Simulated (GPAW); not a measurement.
**A GW chain in GPAW: GaP (P6_3mc)**

How does a plane-wave GW calculation on GaP (P6_3mc) run from the first input to the gap?

Program: GPAW 26.7.0. Level of theory: LDA and many-body steps on it, plane waves. Results are calculated unless marked as measured.

### Step 1. Set-up

It takes space group P6_3mc (No. 186, hexagonal). Conventional cell: a = 3.842 Å, b = 3.842 Å, c = 6.333 Å, α = 90.00°, β = 90.00°, γ = 120.00°. Nearest to Ga lie 4 P at 2.36 to 2.37 Å. Nearest to P lie 4 Ga at 2.36 to 2.37 Å. Farther neighbours are not listed.

The cell and positions are those that the Materials Project relaxed with its own functionals (PBE, PBE+U or r2SCAN), kept fixed. This is not the form that GaP usually takes at ambient conditions.

### Step 2. Ground state

This step: GPAW 26.7.0; DFT, LDA, plane waves, PAW.

The ground-state density comes first.

File run.py:

```python
import json
import numpy as np
from gpaw.mpi import world
from ase import Atoms
from gpaw import GPAW, PW, FermiDirac

atoms = Atoms(['Ga', 'Ga', 'P', 'P'],
    cell=[[3.8417188846, 0.0000000000, 0.0000000000],
      [-1.9208594423, 3.3270261483, 0.0000000000],
      [0.0000000000, 0.0000000000, 6.3329327300]],
    scaled_positions=[[0.6666666667, 0.3333333333, 0.5000544900],
      [0.3333333333, 0.6666666667, 0.0000544900],
      [0.6666666667, 0.3333333333, 0.8739455100],
      [0.3333333333, 0.6666666667, 0.3739455100]],
    pbc=(True, True, True))
calc = GPAW(mode=PW(450),
    xc='LDA',
    kpts={'size': (6, 6, 4), 'gamma': True},
    occupations=FermiDirac(0.001),
    nbands=-8,
    convergence={'density': 1e-6, 'bands': -3},
    maxiter=100,
    txt='gs.txt')
atoms.calc = calc
res = {'energy': atoms.get_potential_energy()}
kpts = calc.get_ibz_k_points()
res['kpts'] = kpts
res['eigenvalues'] = [calc.get_eigenvalues(kpt=k) for k in range(len(kpts))]
res['n_electrons'] = calc.get_number_of_electrons()
calc.write('gs.gpw')

if world.rank == 0:
    with open('result.json', 'w') as f:
        json.dump(res, f, default=lambda x: x.tolist())
```

Launch:

```bash
mpirun -n 4 gpaw python run.py
```

Numbers of over 12 decimals in the logs are rounded to 6 here.

Log:

```text
__  _  _
 | _ |_)|_||  |
 |__||  | ||/\| - 26.7.0

Input parameters:
  mode=PW(ecut=450.000000),
  convergence={'density': 1e-06, 'bands': -3},
  kpts=MonkhorstPack(size=(6, 6, 4), gamma=True),
  maxiter=100,
  nbands=-8,
  occupations=Occupations(name='fermi-dirac', width=0.001, fixmagmom=False),
  xc=XC(name='LDA')
  [... matrices ...]
Diagonalizing LCAO Hamiltonian
Converting LCAO to pw mode

            P

            Ga
        P

        Ga

Atoms  # Å, Bohr magnetons
|   | symbol |         x |        y |        z |    initial magnetic moments |
| 0 |     Ga |  1.920859 | 1.109009 | 3.166811 | ( 0.0000,  0.0000,  0.0000) |
| 1 |     Ga | -0.000000 | 2.218017 | 0.000345 | ( 0.0000,  0.0000,  0.0000) |
| 2 |      P |  1.920859 | 1.109009 | 5.534638 | ( 0.0000,  0.0000,  0.0000) |
| 3 |      P | -0.000000 | 2.218017 | 2.368172 | ( 0.0000,  0.0000,  0.0000) |

Unit cell  # Å
| periodic |         x |        y |        z |  lengths |     angles |
|      yes |  3.841719 | 0.000000 | 0.000000 | 3.841719 |  90.000000 |
|      yes | -1.920859 | 3.327026 | 0.000000 | 3.841719 |  90.000000 |
|      yes |  0.000000 | 0.000000 | 6.332933 | 6.332933 | 120.000000 |

Number of symmetries: 6
Symmetry operations  # r_c * U_cc + t_c -> r_c
|   | kind |            matrix            |
| 0 |  σ   |  1, 1, 0,  0,-1, 0,  0, 0, 1 |
| 1 |  E   |  1, 0, 0,  0, 1, 0,  0, 0, 1 |
| 2 |  C3  |  0, 1, 0, -1,-1, 0,  0, 0, 1 |
| 3 |  σ   |  0,-1, 0, -1, 0, 0,  0, 0, 1 |
| 4 |  σ   | -1, 0, 0,  1, 1, 0,  0, 0, 1 |
| 5 |  C3  | -1,-1, 0,  1, 0, 0,  0, 0, 1 |

BZ-sampling:
  Number of BZ points: 144
  Number of IBZ points: 24

  Monkhorst-Pack size: [6, 6, 4]
  Monkhorst-Pack shift: [0.083333, 0.083333, 0.125]

K-points  # in reciprocal-cell coordinates
|     |                                coordinates |     weight |
|   0 | (  0.00000000,   0.00000000,   0.00000000) | 0.00694444 |
|   1 | (  0.00000000,   0.00000000,   0.25000000) | 0.01388889 |
|   2 | (  0.00000000,   0.00000000,   0.50000000) | 0.00694444 |
|   3 | (  0.16666667,   0.00000000,  -0.25000000) | 0.04166667 |
|   4 | (  0.16666667,   0.00000000,   0.00000000) | 0.04166667 |
|   5 | (  0.16666667,   0.00000000,   0.25000000) | 0.04166667 |
|   6 | (  0.16666667,   0.00000000,   0.50000000) | 0.04166667 |
|   7 | (  0.33333333,  -0.16666667,   0.00000000) | 0.04166667 |
|   8 | (  0.33333333,  -0.16666667,   0.25000000) | 0.08333333 |
|   9 | (  0.33333333,  -0.16666667,   0.50000000) | 0.04166667 |
| ... |                                            |            |
|  23 | (  0.50000000,   0.50000000,   0.50000000) | 0.02083333 |

Plane wave coefficients: 1786
Cutoff: 450.000000 eV

Spin-components: 1 (collinear spins)
Bands:           16
Projectors:      20
Spin-degeneracy: 2
Datatype:        complex128

  Storage: CPU
  Wave functions: 10_819_584 bytes (2_704_896 per core)
  Projectors: 15_553_152 bytes (3_888_288 per core)
  [... matrices ...]
Parallelization:
  kpt:    4
  domain: 1
  band:   1

Density:
  Valence electrons: 16.0
  Components: 1
  Grid points: [20 20 32]
  Charge: 0.0  # |e|

Potential:
  Grid points: [20 20 32]

species:
  Ga:
    name:    Gallium
    Z:       31.0
    valence: 3
    core:    28
    charge:  0.0  # [|e|]
    compensation charges:
      type: gauss
      rc: 0.37  # [Å]
      lmax: 2
    cutoffs:
      filter: 2.06  # [Å]
      core: 4.17  # [Å]
    projectors
    | kind |    occ | energy [eV] | rcut [Å] |
    |   4s |  2.000 |      -9.167 |    1.164 |
    |   4p |  1.000 |      -2.734 |    1.164 |
    |    s |        |      18.045 |    1.164 |
    |    p |        |      24.478 |    1.164 |
    |    d |        |       0.000 |    1.164 |

    Using partial waves for Ga as LCAO basis

  P:
    name:    Phosphorus
    Z:       15.0
    valence: 5
    core:    10
    charge:  0.0  # [|e|]
    compensation charges:
      type: gauss
      rc: 0.30  # [Å]
      lmax: 2
    cutoffs:
      filter: 1.69  # [Å]
      core: 1.81  # [Å]
    projectors
    | kind |    occ | energy [eV] | rcut [Å] |
    |   3s |  2.000 |     -14.015 |    0.953 |
    |   3p |  3.000 |      -5.596 |    0.953 |
    |    s |        |      13.197 |    0.953 |
    |    p |        |      21.615 |    0.953 |
    |    d |        |       0.000 |    0.953 |

    Using partial waves for P as LCAO basis

Reference energy: -124161.323821  # eV

eigensolver:
  PPCG
  Converge bands: -3
  niter=2

density mixing:
  MSR1-Mixer
  Pratt-step length: 0.05
  Maximum mixing coefficient: 0.75
  Old densities: 10
  SVD Regularization: 0.005
  Good broyden scale: 1.0
  Trust region scale: 1.0
  Backstep threshold: 4.0
  History deletion threshold: 6.0
  Fourier metric: weight=20.0, sigma=0.015

occupation numbers:
  Fermi-Dirac:
    width: 0.0010  # eV

poisson solver:
  ecut: 3600.000000  # eV

xc functional:
  name: None

Initialization done in: 0.637 s

convergence criteria:
- Maximum integral of absolute [dens]ity change: 1e-06 electrons / valence electron
- Maximum [total energy] change in last 3 cyles: 0.0005 eV / valence electron
- Maximum integral of absolute [eigenst]ate change: 4e-08 eV^2 / valence electron
maximum number of iterations: 100

SCF iterations
|iter     |     time |      energy | eigst |  dens |
|iter:   1|  |  -21.105004 | +0.73 |       |
|iter:   2|  |  -21.035852 | -1.03 | -0.84 |
|iter:   3|  |  -20.680537 | -1.47 | -0.88 |
|iter:   4|  |  -20.674034 | -2.81 | -1.53 |
|iter:   5|  |  -20.673980c| -3.96 | -2.11 |
|iter:   6|  |  -20.674033c| -5.12 | -2.72 |
|iter:   7|  |  -20.674033c| -6.05 | -3.85 |
|iter:   8|  |  -20.674033c| -7.08 | -4.44 |
|iter:   9|  |  -20.674033c| -7.87c| -5.28 |
|iter:  10|  |  -20.674033c| -8.56c| -6.01c|

Converged in 10 steps
SCF loop duration: 1.642 s (0.164 s/step)
Energy contributions relative to reference atoms: (reference = -124161.323821)
  [... matrices ...]
Energy contributions:
  Kinetic:          48.272991
  Coulomb:         -42.638906
  Zero:              0.026331
  External:          0.000000
  Xc:              -26.334448
  Entropy:          -0.000000
  Spinorbit:         0.000000
  ----------------------------
  Free energy:     -20.674033
  Extrapolated:    -20.674033

dipole moment: (-0.000027, -0.000047, -12.729335)  # |e|*Ang

Fermi level: 5.256
Eigenvalues  # (at kpt = [0.000, 0.000, 0.000])
| band index |      eig [eV] | occ [0-2] |
|          0 |        -7.788 |     2.000 |
|          1 |        -5.855 |     2.000 |
|          2 |        -1.984 |     2.000 |
|          3 |         3.566 |     2.000 |
|          4 |         3.566 |     2.000 |
|          5 |         4.630 |     2.000 |
|          6 |         4.820 |     2.000 |
|          7 |         4.820 |     2.000 |
|          8 |         6.064 |     0.000 |
|          9 |         6.516 |     0.000 |
|         10 |         8.402 |     0.000 |
|         11 |         8.402 |     0.000 |
|         12 |         8.781 |     0.000 |
|         13 |        10.295 |     0.000 |
|         14 |        10.295 |     0.000 |
|         15 |        12.948 |     0.000 |

Gap: 1.244 eV
Transition (v -> c):
  (s=0, k=0, n=7, [0.00, 0.00, 0.00]) -> (s=0, k=0, n=8, [0.00, 0.00, 0.00])
No difference between direct/indirect transitions
# Writing to gs.gpw (mode='')
  [... matrices ...]
```

It took 3.7 s on 4 MPI ranks of Arm Neoverse V2, shared host; peak memory 0.62 GiB; 15 s of CPU time.

This step gave:

```
total energy               : -20.67 eV
gap                        : 1.244 eV
k of the valence top       : 0, 0, 0
k of the conduction bottom : 0, 0, 0
least direct gap           : 1.244 eV
```

The gap is direct, at Γ.

### Step 3. Bands along the symmetry lines

The cheap functional maps the bands first; the places of the edges decide which points the dearer methods must see.

File run.py:

```python
import json
import numpy as np
from gpaw.mpi import world
from gpaw import GPAW

path = [[0.000000, 0.000000, 0.000000],
    [0.062500, 0.000000, 0.000000],
    [0.125000, 0.000000, 0.000000],
    [0.187500, 0.000000, 0.000000],
    [0.250000, 0.000000, 0.000000],
    [0.312500, 0.000000, 0.000000],
    [0.375000, 0.000000, 0.000000],
    [0.437500, 0.000000, 0.000000],
    [0.500000, 0.000000, 0.000000],
    [0.479167, 0.041667, 0.000000],
    [0.458333, 0.083333, 0.000000],
    [0.437500, 0.125000, 0.000000],
    [0.416667, 0.166667, 0.000000],
    [0.395833, 0.208333, 0.000000],
    [0.375000, 0.250000, 0.000000],
    [0.354167, 0.291667, 0.000000],
    [0.333333, 0.333333, 0.000000],
    [0.291667, 0.291667, 0.000000],
    [0.250000, 0.250000, 0.000000],
    [0.208333, 0.208333, 0.000000],
    [0.166667, 0.166667, 0.000000],
    [0.125000, 0.125000, 0.000000],
    [0.083333, 0.083333, 0.000000],
    [0.041667, 0.041667, 0.000000],
    [0.000000, 0.000000, 0.000000],
    [0.000000, 0.000000, 0.062500],
    [0.000000, 0.000000, 0.125000],
    [0.000000, 0.000000, 0.187500],
    [0.000000, 0.000000, 0.250000],
    [0.000000, 0.000000, 0.312500],
    [0.000000, 0.000000, 0.375000],
    [0.000000, 0.000000, 0.437500],
    [0.000000, 0.000000, 0.500000],
    [0.062500, 0.000000, 0.500000],
    [0.125000, 0.000000, 0.500000],
    [0.187500, 0.000000, 0.500000],
    [0.250000, 0.000000, 0.500000],
    [0.312500, 0.000000, 0.500000],
    [0.375000, 0.000000, 0.500000],
    [0.437500, 0.000000, 0.500000],
    [0.500000, 0.000000, 0.500000],
    [0.479167, 0.041667, 0.500000],
    [0.458333, 0.083333, 0.500000],
    [0.437500, 0.125000, 0.500000],
    [0.416667, 0.166667, 0.500000],
    [0.395833, 0.208333, 0.500000],
    [0.375000, 0.250000, 0.500000],
    [0.354167, 0.291667, 0.500000],
    [0.333333, 0.333333, 0.500000],
    [0.291667, 0.291667, 0.500000],
    [0.250000, 0.250000, 0.500000],
    [0.208333, 0.208333, 0.500000],
    [0.166667, 0.166667, 0.500000],
    [0.125000, 0.125000, 0.500000],
    [0.083333, 0.083333, 0.500000],
    [0.041667, 0.041667, 0.500000],
    [0.000000, 0.000000, 0.500000],
    [0.500000, 0.000000, 0.500000],
    [0.500000, 0.000000, 0.437500],
    [0.500000, 0.000000, 0.375000],
    [0.500000, 0.000000, 0.312500],
    [0.500000, 0.000000, 0.250000],
    [0.500000, 0.000000, 0.187500],
    [0.500000, 0.000000, 0.125000],
    [0.500000, 0.000000, 0.062500],
    [0.500000, 0.000000, 0.000000],
    [0.333333, 0.333333, 0.500000],
    [0.333333, 0.333333, 0.437500],
    [0.333333, 0.333333, 0.375000],
    [0.333333, 0.333333, 0.312500],
    [0.333333, 0.333333, 0.250000],
    [0.333333, 0.333333, 0.187500],
    [0.333333, 0.333333, 0.125000],
    [0.333333, 0.333333, 0.062500],
    [0.333333, 0.333333, 0.000000]]
calc = GPAW('gs.gpw').fixed_density(kpts=path,
    symmetry='off',
    nbands=18,
    convergence={'bands': 14},
    txt='bands.txt')
res = {}
kpts = calc.get_ibz_k_points()
res['kpts'] = kpts
res['eigenvalues'] = [calc.get_eigenvalues(kpt=k) for k in range(len(kpts))]
res['n_electrons'] = calc.get_number_of_electrons()

if world.rank == 0:
    with open('result.json', 'w') as f:
        json.dump(res, f, default=lambda x: x.tolist())
```

Launch:

```bash
mpirun -n 4 gpaw python run.py
```

Log:

```text
Diagonalizing LCAO Hamiltonian
Converting LCAO to pw mode
convergence criteria:
- Maximum integral of absolute [eigenst]ate change: 4e-08 eV^2 / valence electron
maximum number of iterations: 100

SCF iterations
|iter     |     time |      energy | eigst |  dens |
|iter:   1|  |             | +0.82 |       |
|iter:   2|  |             | -0.78 |       |
|iter:   3|  |             | -2.12 |       |
[...]
|iter:   7|  |             | -5.91 |       |
|iter:   8|  |             | -6.86 |       |
|iter:   9|  |             | -7.72c|       |
SCF steps: 9
  __  _  _
 | _ |_)|_||  |
 |__||  | ||/\| - 26.7.0

Input parameters:
  mode=PW(ecut=450.000000),
  convergence={'bands': 14},
  gpts=array([20, 20, 32]),
  kpts=KPoints(kpts=array([[0.      , 0.      , 0.      ],
         [0.0625  , 0.      , 0.      ],
         [0.125   , 0.      , 0.      ],
         [0.1875  , 0.      , 0.      ],
[...]
[0.479167, 0.041667, 0.      ],
         [0.458333, 0.083333, 0.      ],
[...]
[0.416667, 0.166667, 0.      ],
[...]
[0.5     , 0.      , 0.0625  ],
         [0.5     , 0.      , 0.      ],
[...]
[0.333333, 0.333333, 0.125   ],
         [0.333333, 0.333333, 0.0625  ],
         [0.333333, 0.333333, 0.      ]])),
  maxiter=100,
  nbands=18,
  occupations=Occupations(name='fermi-dirac', width=0.001, fixmagmom=False),
  parallel={},
  symmetry=Symmetry(point_group=False, time_reversal=False),
  xc=XC(name='LDA')
  [... matrices ...]
timing:  # [seconds]
  Total: 0.023  # ━━━━━━━━━━━━━━━━━━━━━━━━━━━━━━━━━━━━━━━━━━━━━━━━━━━━━━━━━━━
```

Wall time 6.5 s (4 MPI ranks); peak memory 0.71 GiB; 26 s of CPU time.

This step gave:

```yaml
gap: 1.244 eV
k_of_the_valence_top: 0, 0, 0
k_of_the_conduction_bottom: 0, 0, 0
least_direct_gap: 1.244 eV
```

The gap is 1.244 eV, as in the run before at this level.

The electronic bands at the labelled points (eV, zero at the top of the highest filled band; v1 is the highest filled band, c1 the lowest empty one):

```tsv
point	v4	v3	v2	v1	c1	c2	c3	c4
Γ	-1.25	-0.19	0.00	0.00	1.24	1.70	3.58	3.58
halfway	-3.21	-2.15	-1.07	-0.68	1.90	2.96	4.23	4.54
M	-4.24	-2.76	-2.53	-1.22	1.39	2.78	3.71	4.57
halfway	-4.28	-3.50	-2.64	-2.21	2.68	3.09	4.08	5.36
K	-4.74	-3.17	-3.17	-2.92	2.07	4.94	4.94	6.69
halfway	-3.71	-2.87	-1.31	-1.22	3.18	3.23	3.94	4.13
Γ	-1.25	-0.19	0.00	0.00	1.24	1.70	3.58	3.58
halfway	-1.11	-1.11	-0.23	-0.23	1.45	2.59	3.80	3.80
A	-0.71	-0.71	-0.71	-0.71	2.03	2.03	4.36	4.36
halfway	-2.49	-2.49	-1.54	-1.54	2.34	2.34	4.34	4.34
L	-2.20	-2.20	-2.12	-2.12	1.56	1.56	2.94	2.94
halfway	-3.31	-3.31	-1.88	-1.88	2.20	2.20	4.02	4.02
H	-4.02	-4.02	-1.75	-1.75	2.38	2.38	4.70	4.70
halfway	-2.42	-2.42	-2.21	-2.21	3.10	3.10	4.31	4.31
A	-0.71	-0.71	-0.71	-0.71	2.03	2.03	4.36	4.36
jump to L	-2.20	-2.20	-2.12	-2.12	1.56	1.56	2.94	2.94
halfway	-3.53	-2.59	-2.01	-1.53	1.57	1.67	3.69	4.32
M	-4.24	-2.76	-2.53	-1.22	1.39	2.78	3.71	4.57
jump to H	-4.02	-4.02	-1.75	-1.75	2.38	2.38	4.70	4.70
halfway	-4.55	-3.31	-2.50	-2.50	2.86	3.56	3.56	6.28
K	-4.74	-3.17	-3.17	-2.92	2.07	4.94	4.94	6.69
```

### Step 4. Empty states on the mesh, 3×3×2 mesh, 529 bands

The sums over transitions need many empty states on a uniform mesh; this step solves for them.

File run.py:

```python
import json
import numpy as np
from gpaw.mpi import world
from gpaw import GPAW

calc = GPAW('gs.gpw').fixed_density(kpts={'size': (3, 3, 2), 'gamma': True},
    parallel={'domain': 1, 'band': 1},
    txt='nscf.txt')
calc.diagonalize_full_hamiltonian(nbands=529)
calc.write('full.gpw', mode='all')
res = {}
kpts = calc.get_ibz_k_points()
res['kpts'] = kpts
res['eigenvalues'] = [calc.get_eigenvalues(kpt=k) for k in range(len(kpts))]
res['n_electrons'] = calc.get_number_of_electrons()

if world.rank == 0:
    with open('result.json', 'w') as f:
        json.dump(res, f, default=lambda x: x.tolist())
```

Launch:

```bash
mpirun -n 4 gpaw python run.py
```

Log:

```text
Diagonalizing LCAO Hamiltonian
Converting LCAO to pw mode
convergence criteria:
- Maximum integral of absolute [eigenst]ate change: 4e-08 eV^2 / valence electron
maximum number of iterations: 100

SCF iterations
|iter     |     time |      energy | eigst |  dens |
|iter:   1|  |             | +0.70 |       |
|iter:   2|  |             | -0.88 |       |
|iter:   3|  |             | -1.90 |       |
[...]
|iter:   8|  |             | -6.28 |       |
|iter:   9|  |             | -7.11 |       |
|iter:  10|  |             | -7.79c|       |
SCF steps: 10
  __  _  _
 | _ |_)|_||  |
 |__||  | ||/\| - 26.7.0

Input parameters:
  mode=PW(ecut=450.000000),
  convergence={'density': 1e-06, 'bands': -3},
  gpts=array([20, 20, 32]),
  kpts=MonkhorstPack(size=(3, 3, 2), gamma=True),
  maxiter=100,
  nbands=16,
  occupations=Occupations(name='fermi-dirac', width=0.001, fixmagmom=False),
  parallel={'domain': 1, 'band': 1},
  xc=XC(name='LDA')
Matrix size: 1761x1761
# Writing to full.gpw (mode='all')
  [... matrices ...]

timing:  # [seconds]
  Total: 10.193  # ━━━━━━━━━━━━━━━━━━━━━━━━━━━━━━━━━━━━━━━━━━━━━━━━━━━━━━━━━━
```

The job ended after 13 s (4 MPI ranks; peak memory 1.5 GiB; 51 s of CPU time).

This step gave:

```
gap                                                           : 1.244 eV
k of the valence top                                          : 0, 0, 0
k of the conduction bottom                                    : 0, 0, 0
least direct gap                                              : 1.244 eV
k points computed                                             : 6
lowest point of the top converged band, above the valence top : 184.7803 eV
```

On this mesh the gap is 1.244 eV.

[end of part 1 of 2]

[Paths, hosts, dates, memory and timing lines, banners, echoed tables and standing remarks are left out of the program output.]

[Logs are printed without paths, hosts, clocks, repeated set-up lines and the standing remarks that a program may print on its own settings, such as how far it seeks lower states.]

[Runs of the session that timed out or met a known fault of the program may be left out.]

[Hosts, paths, dates, database ids (printed as entryN), source tags and the programs' standing remarks are cut or masked in the printed files.]
